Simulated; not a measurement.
# C_Si (0) in a 64-atom cell of Si (Fd-3m), part 2 of 2

Aim: the structure, spin and electronic states of C_Si in Si (Fd-3m) with charge 0. The model is a cell of 64 host atoms with 1 Si taken out and 1 C put in.

Plane-wave PAW DFT, PBE; relaxation and single points of a defect supercell.

So far: Set-up; Relaxing the atoms, PBE.

### 3. Single point on the relaxed structure

Level of this step: plane-wave PAW DFT, PBE; single point of a neutral defect supercell on the structure relaxed with PBE; PAW set soft_1.

The relaxed structure is kept and the sampling changed to a 2×2×2 shifted mesh. This run also reports how far each state near the gap is spread, and the spin density at the nuclei.

The sampling is now a 2×2×2 shifted mesh.

File q0_M2.point/input.yaml:

```yaml
crystal:
  checkpoint: "../q0_M2.relax_smeared.run"
  host: checkpoint
basis:
  ecutwfc: 420
  xc_grid: 2
hamiltonian:
  xc: pbe
  pseudopotentials: { kind: paw, paw: { folder: soft_1 } }
kpoints:
  mp_grid: { grid: [2, 2, 2], shift: [0.5, 0.5, 0.5] }
magnetization:
  spin_polarized: true
  initial_magnetization: 2
  spin_locking: { lock_magnetization: hard }
scf:
  occupations: { method: fermi_dirac, width: 0.01 }
  max_iter: 60
output:
  forces: true
  eigenvalues: true
  charged_corrections:
    epsilon: 12.98
    static_epsilon: 12.98
    defect_position: [0.5, 0.5, 0.5]
  eigenstates: { localisation: true }
  populations: true
  efg: {}
  band_densities: [{ bands: [v1, v1] }, { bands: [c1, c1] }]
  write_density: true
  write_potential: true
  volumetric_format: npy
  elf: true
checkpoint:
  read: "../q0_M2.relax_smeared.run"
  write: "../q0_M2.point.run"
  compress: false
  write_wavefunctions: false
  write_every: 100000
```

Command:

```bash
dft run input.yaml --threads 4 --pin off --max-ram 7536MiB --backend cpu --events-out ev --progress --plain --runs-dir out
```

Numbers of over 12 decimals in the logs are rounded to 6 here.

The log of the run:

```text
[...]
crystal.checkpoint: the structure is that of <dir>, a `relax` run, at its step 7: its result, under pbe at a charge of 0 e; 64 atoms read, 0 with a starting moment; crystal.structure_sha256 for this input is
[...]
Crystal: 64 atoms, lattice volume = 1309.010 Å³
Basis set: ecut = 420 eV, 25677 PW (Γ), exchange–correlation on 150×150×150 points (8 copies of the dense FFT grid, shifted against one another)
Bands: 193, of which v1, the nominal top of the filled ones, is band 128 counted from 1 (127 counted from 0)
Symmetry: 1 space group operations
[...]
k-points: 4 of 8 (time reversal used)
[...]
Stability of the state it starts from, as read at its close in the collinear treatment: not read negative (Ritz values of 1 − χ₀K, real part plus size of imaginary part, from 1.0 to 1.4, by its mixing steps under no symmetry); [...]
Starting moments: Σ|m| = 2 μB on 64 of 64 sites; this step starts from the density that it was given
[...]
iter 1 solved again at ethr=7.48e-5 eV; its pass at ethr=3.10e-3 eV (dr2=1.92e-1 eV) is discarded
[...]
SCF iter   8: F=-40304.286636 eV  HF=-40304.286636 eV  |F-HF|=6.50e-9  |Δ(HF+E_count)|=   1.52e-7  Δρ=3.62e-7 (↑3.62e-7 ↓3.56e-7)  dr2=2.33e-8  dr2_m=9.63e-11  M=2.000 μB ∫|m|=2.000 μB  ethr=3.91e-11  ⟨swp⟩=20.9  Hψ=14536  notcnv=0
SCF 1 converged in 8 iterations: F = -40304.286636 eV  dr2 = 2.33e-8
[...]
SCF converged after 8 iterations
[...]
Magnetization: 2.0000 μB (129.0000 up, 127.0000 down)
Absolute magnetization: 2.0004 μB (∫|ρ↑−ρ↓|, with the PAW one-centre terms)
[...]
Per-site moments (μB) at R_I (Å): [(0.011076, 0.976167), (0.00943911, 0.974851), (0.00988022, 0.974795), [... 61 left out ...]
Free energy (F): -40304.286636 eV
[...]
Internal energy: -40304.278570 eV  (E = F + TS)
E sigma→0 (E₀):  -40304.282603 eV
Entropy (-TS):   -0.008065 eV (-0.126 meV/atom)
Fermi energy:    6.198076 (↑ 6.784066, ↓ 5.649429) eV
[...]
--- Forces (eV/Å), atoms counted from 1 ---
  atom   1  Si     0.05534032    -0.05552525    -0.05506013
  atom   2  Si     0.11236518    -0.04995091    -0.05030644
  [... 9 atoms left out ...]
  atom  12  Si     0.00668060    -0.07860871    -0.08173514
  [... 3 atoms left out ...]
  atom  16  Si     0.01286756     0.10528108    -0.01323306
  [... 6 atoms left out ...]
  atom  23  Si     0.01387469    -0.01484283     0.10574923
  [... 10 atoms left out ...]
  atom  34  Si     0.01837633    -0.06284282    -0.06329644
  [... 3 atoms left out ...]
  atom  38  Si    -0.09187203     0.09196635     0.09173145
  [... 3 atoms left out ...]
  atom  42  Si     0.08186441    -0.07838603    -0.00630847
  [... 1 atom left out ...]
  atom  44  Si     0.06333298    -0.06373826    -0.01877299
  [... 12 atoms left out ...]
  atom  57  C      0.06216518    -0.06013372    -0.06144359
  [... 1 atom left out ...]
  atom  59  Si     0.07910088    -0.08138269    -0.00617866
  [... 1 atom left out ...]
  atom  61  Si    -0.10614328    -0.01472446    -0.01433047
  [... 3 atoms left out ...]
  max |Σ_I F_I| component: 7.90e-6 eV/Å
--- PAW observables at the nuclei: V_zz in 10²¹ V/m², potentials from the cell's mean, atoms counted from 1 ---
  [... 22 lines on atoms farther from the defect left out ...]
  atom  12  Si V_zz =    -0.368229   η = 0.8220   by run symmetry: allowed
            electrostatic potential = -1357.891928 V   contact ρ = 12876.935836 e/Å³   contact ρ_s (e/Å³): all electrons +0.010945, valence +0.013953
  [... 6 lines on atoms farther from the defect left out ...]
  atom  16  Si V_zz =    +0.828027   η = 0.4937   by run symmetry: allowed
[...]
atom  23  Si V_zz =    +0.831400   η = 0.4900   by run symmetry: allowed
[...]
atom  34  Si V_zz =    +0.635899   η = 0.7321   by run symmetry: allowed
[...]
atom  38  Si V_zz =    +1.213520   η = 0.0008   by run symmetry: allowed
[...]
atom  42  Si V_zz =    -0.366391   η = 0.8259   by run symmetry: allowed
[...]
atom  44  Si V_zz =    +0.637549   η = 0.7271   by run symmetry: allowed
[...]
atom  57  C  V_zz =    +0.101050   η = 0.0077   by run symmetry: allowed
[...]
atom  59  Si V_zz =    -0.369597   η = 0.8258   by run symmetry: allowed
[...]
atom  61  Si V_zz =    +0.833121   η = 0.4909   by run symmetry: allowed
[...]
--- Band table (eV; the first three rows and the last of 8) ---
[...]
[... further k-points left out ...]
--- Löwdin populations: 64 sites ---
  site symbol       q [e]    m [muB]
     0     Si      3.9672     0.0264
     1     Si      3.9594     0.0208
  [... 9 atoms left out ...]
    11     Si      3.9701     0.0271
  [... 3 atoms left out ...]
    15     Si      3.7323     0.0458
  [... 6 atoms left out ...]
    22     Si      3.7323     0.0458
  [... 10 atoms left out ...]
    33     Si      3.9693     0.0212
  [... 3 atoms left out ...]
    37     Si      3.7378     0.0348
  [... 3 atoms left out ...]
    41     Si      3.9701     0.0271
  [... 1 atom left out ...]
    43     Si      3.9693     0.0212
  [... 12 atoms left out ...]
    56      C      4.7239     0.0694
  [... 1 atom left out ...]
    58     Si      3.9701     0.0271
  [... 1 atom left out ...]
    60     Si      3.7324     0.0458
  [... 3 atoms left out ...]
  spilling = 0.009769 (of n_electrons = 256.000000)
--- Band densities, each state counted as filled ---
  window                                       electrons  max residual (eV)  cut levels
  bands: [v1, v1]                    1.000000 + 1.000000             5.4e-6           2
  bands: [c1, c1]                    1.000000 + 1.000000             4.4e-4           0
```

Wall time 2.8 min (4 threads of Arm Neoverse V1, shared host); peak memory 4.9 GiB; 11 min of CPU time.

Under PBE at a 2×2×2 shifted mesh the largest force component on this structure is 0.11 eV/Å, so it isn't at rest in these settings.

From eigenstates.tsv, first k-point; energies on the run's zero. The participation number counts the atoms that a state is spread over, of 64; bands count from 0.

```
spin  band  energy (eV)  occupation  participation  largest share on  share
down   121        4.867        1.00           55.0              Si45   0.02
down   122        4.938        1.00           54.7              Si29   0.03
down   123        5.146        1.00           52.6               Si1   0.04
down   124        5.187        1.00           51.3               Si1   0.04
down   125        5.268        1.00           54.0              Si45   0.03
down   126        5.633        0.83           61.0               Si7   0.02
down   127        5.721        0.00           61.1              Si25   0.02
down   128        6.813        0.00           51.9              Si16   0.03
down   129        6.869        0.00           62.2              Si38   0.03
down   130        6.884        0.00           61.6              Si28   0.02
down   131        7.192        0.00           55.4               Si5   0.04
  up   123        5.119        1.00           52.2               Si1   0.04
  up   124        5.147        1.00           51.4               Si1   0.04
  up   125        5.231        1.00           53.9              Si45   0.03
  up   126        5.609        1.00           61.0               Si7   0.02
  up   127        5.673        1.00           61.2              Si25   0.02
  up   128        6.747        0.98           49.7              Si16   0.04
  up   129        6.836        0.01           61.9              Si38   0.03
  up   130        6.853        0.00           61.3              Si28   0.02
  up   131        7.147        0.00           56.1               Si5   0.03
  up   132        7.265        0.00           62.1               Si9   0.02
  up   133        7.277        0.00           62.0               Si9   0.02
```

Löwdin populations of the atoms near the centre, and their excess over far atoms of the same element, which can also hold differences between inequivalent host sites (the log counts sites from 0):

```
atom  distance from the centre (Å)  electrons  excess
 C57                          0.01      4.724       -
Si16                          2.03      3.732  -0.229
Si61                          2.03      3.732  -0.229
Si23                          2.03      3.732  -0.229
Si38                          2.04      3.738  -0.223
Si42                          3.76      3.970   0.009
Si12                          3.76      3.970   0.009
Si44                          3.77      3.969   0.008
```

The atoms' spheres hold 0.76 of the 2 μB, none over 0.04 μB.

Contact couplings A = (2/3) μ0 ge μB gN μN ρs / (2S h), for each element's most abundant magnetic isotope:

```
atom  isotope  distance from the centre (Å)  contact spin density (e/Å³)  A (MHz)
 C57      13C                          0.01                        0.909     75.7
Si33     29Si                          7.73                        0.590    -38.8
 Si9     29Si                          7.73                        0.589    -38.8
Si17     29Si                          7.73                        0.589    -38.8
Si16     29Si                          2.03                        0.329    -21.6
Si23     29Si                          2.03                        0.328    -21.6
Si61     29Si                          2.03                        0.328    -21.6
Si38     29Si                          2.04                        0.206    -13.6
Si24     29Si                          5.91                        0.185    -12.2
Si64     29Si                          5.91                        0.185    -12.2
```

Spin density in the ac plane at fractional y = 0.500, through the centre, with atoms of Si and C within 0.45 Å of it.

Ten even steps from '0' (0.01 × 1e-2 e/Å³) to '9' (2.53 × 1e-2 e/Å³), each cell a mean:
```
1110000000000000011000000000010
1111000000000000111000000000000
0001000000000000000000000011000
0000000000000000000000000111000
0000000000000000000001000000000
0000000000000000000000000000000
0000000000000000000000000100000
0000000001111000001110001110000
0000000001111000001110000000000
0000000000110000000111000000000
0000000000000035410000000000011
0000000000000279940000000000010
0110000000000158840000000000000
0111000000110012210000000000000
0000000000111000000110000000000
0000000000111100000110000000000
0000001000000000000000000000000
0000000000000000000000000000000
0000000001100000000000000000000
0000110001100000000000000000000
0001110000000000000000000000000
0000000000000000000000000000000
1100000000000010000000000000011
0000000000000000000000000000011
```
Columns run along a (10.9 Å), rows up along c (10.9 Å). Atoms in or near the plane, at fractional coordinates: Si at (0.00, 0.00), Si at (0.26, 0.26), Si at (0.00, 0.50), Si at (0.26, 0.74), Si at (0.50, 0.00), Si at (0.74, 0.26), C at (0.50, 0.50), Si at (0.74, 0.74).

Electrostatic potential energy in the ac plane at fractional y = 0.500, through the centre, with atoms of Si and C within 0.45 Å of it. With pseudopotentials it is smooth inside the atoms' cores, unlike the true potential.

Ten even steps from '0' (-30 eV) to '9' (9 eV), each cell a mean:
```
2048999999998502127999999999721
3579999999999853468999999999874
8999999999999998899999999999998
9999998888999999999998888899999
9999985213789999999986213789999
9999961240489999999972241389999
9999971130489999999972130489999
9999986324789999999986324789999
9999998888888899998888888999999
7889999999988899988889999999987
1268999999999863478999999999851
5038999999999710038999999999712
2048999999999820058999999999721
3579999999988886788899999999874
8999999999988899998889999999998
9999998767888999998888767899999
9999974102689999999984101689999
9999961360489999999971261389999
9999972111589999999973011589999
9999987546899999999987546899999
9999999999999999999999999999999
7889999999999887789999999999987
1268999999998721148999999999851
5038999999998405316999999999612
```
Columns run along a (10.9 Å; values clipped at the 3rd and 97th percentile), rows up along c (10.9 Å). Atoms in or near the plane, at fractional coordinates: Si at (0.00, 0.00), Si at (0.26, 0.26), Si at (0.00, 0.50), Si at (0.26, 0.74), Si at (0.50, 0.00), Si at (0.74, 0.26), C at (0.50, 0.50), Si at (0.74, 0.74).

ELF of down spins in the ac plane at fractional y = 0.500, through the centre, with atoms of Si and C within 0.45 Å of it. It is the smooth field of the valence electrons, not physical close to the nuclei.

Ten even steps from '_' (0.02) to '@' (0.83), each cell a mean:
```
==**%%##==..________..==##%%**====##%%**--__________::**%%##++
##%%@@%%++::..____..::++##@@%%####@@%%**--::..__....--**%%@@%%
**####**++====----==++++**####****##**++++++==----====**######
::----==**########%%%%**++----::::--==++##%%########**++==----
____..--**%%%%****%%@@##==..______..::**%%@@##**##%%##++::..__
______::**##**====++####==..________::++##**====++####==..____
____..--**%%**====++%%%%++::________--**%%##====++####++::____
....::==##@@@@####@@@@@@**--..____..==%%@@@@%%**%%@@%%++--....
====++++**########%%@@%%**==--::----==##@@@@%%######**++++++==
##%%%%##++==------==++++++**########++++++++==------==**%%%%##
++##@@%%++::______..::--**%%@@%%%%@@##==::....____..--**%%%%**
==++####==..__________::**%%##::--%%%%==..__________::++##**==
==++%%##==..________..::**%%%%==**@@%%==::__________::**%%##++
##%%@@##++::......::----++%%%%%%%%%%##==----::......--**%%@@%%
**####**++++++==++**##**++++++++++++++++####**++++++++++**####
::----==**%%%%####@@@@@@**--::....::==##@@@@%%##%%%%##++==--::
____..--##@@%%**++##@@@@**::______..==##@@@@**++##@@%%++::..__
______::**##**==++++####==..________::**##**==++==####==..____
______::**%%##++==**%%##==..________::++%%##++==++####==..____
....::--**%%%%####%%@@##==::..__....--++%%@@%%##%%%%##++--....
==++++++++********####**++++========++++**##**********++++++==
##%%%%##++--::::::::--++##%%%%####%%%%**==--::::::--==**%%%%%%
++##@@%%++::________::==##@@##++**%%%%**--..______..--**%%%%**
++++####==..________..==####++====**%%**--__________::**##**==
```
Columns run along a (10.9 Å), rows up along c (10.9 Å). Atoms in or near the plane, at fractional coordinates: Si at (0.00, 0.00), Si at (0.26, 0.26), Si at (0.00, 0.50), Si at (0.26, 0.74), Si at (0.50, 0.00), Si at (0.74, 0.26), C at (0.50, 0.50), Si at (0.74, 0.74).

From the caveats of place-levels on the PBE run of this state at a 2×2×2 shifted mesh, each cut to its opening words:

- charge 0 (2 μB): its moments are held at its close (magnetization.spin_locking), by a field of 0.567 eV a Bohr magneton, and its energy and levels are of the state that this [...]

### 4. What came out

```json
{
  "charge": "0",
  "total moment": "2.00 μB, locked in the input",
  "energy over the lowest state of this charge, uncorrected": "1.11 eV",
  "energy gained in the first finished relaxation of this state as set up": "2.18 eV, from the randomly displaced start",
  "largest displacement from the ideal sites": "0.34 Å",
  "neighbours of C57": "Si 2.03, Si 2.03, Si 2.03, Si 2.05, Si 3.77, Si 3.77, Si 3.77, Si 3.77, Si 3.77, Si 3.77, Si 3.77, Si 3.77, Si 3.77, Si 3.77 Å",
  "move of C57 off its site": "0.01 Å",
  "states at the filling edge": "filled in part"
}
```

What this shows: At charge 0 the cell relaxes by 2.18 eV from its start (a figure that depends in part on that start) in its first finished relaxation; after the last one (PBE) atoms stand up to 0.34 Å from the ideal sites. place-levels (PBE) holds charge 0 at 0 μB (lowest) and 2 μB (1.11 eV over the lowest). Another run of this charge, with another spin or start, lies 1.11 eV lower under PBE at a 2×2×2 shifted mesh, so this is not the ground state. The energy fell by 2.185 eV from the randomly displaced start; against the sites as typed, Si16 ends farthest off, by 0.34 Å, once the mean shift is taken out. Under PBE at a 2×2×2 shifted mesh, some levels at the filling edge are filled in part, under a smearing of 0.01 eV. Under PBE the spin or a carrier reads as spread out; as far as it is, those hyperfine couplings shrink as the cell grows and aren't those of a centre alone. What this leaves open: PBE makes the gap too small and tends to spread out bound carriers; force components of up to 0.11 eV/Å remain in a run at the final settings.

[Logs are printed without paths, hosts, clocks, repeated set-up lines and the standing remarks that a program may print on its own settings, such as how far it seeks lower states.]

[Hosts, paths, dates, database ids (printed as entryN), source tags and the programs' standing remarks are cut or masked in the printed files.]

[A defect's name tells the site on which it was built; relaxed atoms can leave that site.]

[For some hosts the program warned that the k-mesh of the response run may be too coarse for force constants and the static dielectric constant; such warnings are not shown here.]
